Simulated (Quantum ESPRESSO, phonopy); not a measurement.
## BeSe: pressure against volume, fitted and tested on a withheld row

The database entry behind the starting cell differs from later determinations by our own check (about 1.3 % short), so it need not match the best structure at ambient conditions.

System: BeSe, 1 Be and 1 Se in the cell, space group F-43m. From the study “Grüneisen parameters and expansion of BeSe (F-43m)”.

Method: DFT LDA, scalar-relativistic, plane waves, GBRV ultrasoft pseudopotentials (Quantum ESPRESSO 7.5). Settings shared by all rows: cutoff 45 Ry. The q-mesh is coarse, and the expansion can converge slowly with it.

Results; the value marked ? is withheld:

| volume (Å³/atom) | pressure (GPa) |
| --- | --- |
| 15.938 | 2.721 |
| 16.184 | ? |
| 16.431 | 0.004 |
| 16.677 | -1.212 |
| 16.924 | -2.343 |
| 17.252 | -3.727 |

What pressure should the row at volume = 16.184 Å³/atom hold? Fit a suitable law to the other rows.

**Law.** The bulk modulus is B = −dP/d ln V, and it changes with volume, so the pressure is fitted as a parabola in u = ln(V/16.677). In symbols, P = c0 + c1 u + c2 u², with pressure in GPa.

**Fit.** Least squares on 5 rows gives c0 = -1.21126, c1 = -79.551 and c2 = 158.685.

| volume (Å³/atom) | u | computed | fit | computed − fit |
| --- | --- | --- | --- | --- |
| 15.938 | -0.045324 | 2.721 | 2.7203 | 0.0007 |
| 16.431 | -0.014861 | 0.004 | 0.0060 | -0.0020 |
| 16.677 | 0 | -1.212 | -1.2113 | -0.0007 |
| 16.924 | 0.014702 | -2.343 | -2.3465 | 0.0035 |
| 17.252 | 0.033898 | -3.727 | -3.7255 | -0.0015 |

At V = 16.677, where u = 0, the slope gives B = −dP/d ln V = 79.6 GPa. The fit crosses zero pressure at u = -0.0148, V = 16.43 Å³/atom.

**Prediction.** At volume = 16.184 Å³/atom, u = -0.030007, so the law predicts 1.3187 GPa. The computed value is 1.312 GPa, 0.0067 below the prediction (0.5 % of it). The row lies between fitted rows, so this is an interpolation. The miss is 3.4 times the rms residual of the fit, 0.0020.

Measured cost of this study's runs, whether or not they are used above (LDA, BeSe, cutoff 45 Ry), on shared hosts:

| program | run | atoms | k-mesh | supercell | hardware | runs | wall time |
| --- | --- | --- | --- | --- | --- | --- | --- |
| Quantum ESPRESSO's pw.x | SCF | 2 | 6×6×6 | – | 8 MPI ranks of Intel Xeon at 2.70GHz | 1 | 2.6 s |
| Quantum ESPRESSO's pw.x | cell relaxation | 2 | 10×10×10 | – | 8 MPI ranks of Intel Xeon at 2.70GHz | 1 | 8.2 s |
| Quantum ESPRESSO's pw.x | SCF | 2 | 10×10×10 | – | 8 MPI ranks of Intel Xeon at 2.70GHz | 6 | 3.3 to 5.3 s each |
| Quantum ESPRESSO's ph.x | phonons by linear response | 2 | 10×10×10 | – | 8 MPI ranks of Intel Xeon at 2.70GHz | 6 | 29 to 42 s each |
| Quantum ESPRESSO's pw.x | SCF | 16 in the unit cell | 4×4×4 | 2×2×2 | 4 MPI ranks of Intel Xeon at 2.70GHz | 7 | 2 to 2.8 min each |

Each time is that of one step. Some steps read the files of earlier runs, which need not all be listed here.

[Hosts, paths, dates, database ids (printed as entryN), source tags and the programs' standing remarks are cut or masked in the printed files.]

[A step with changed settings may run another functional than the one named; its input shows which.]
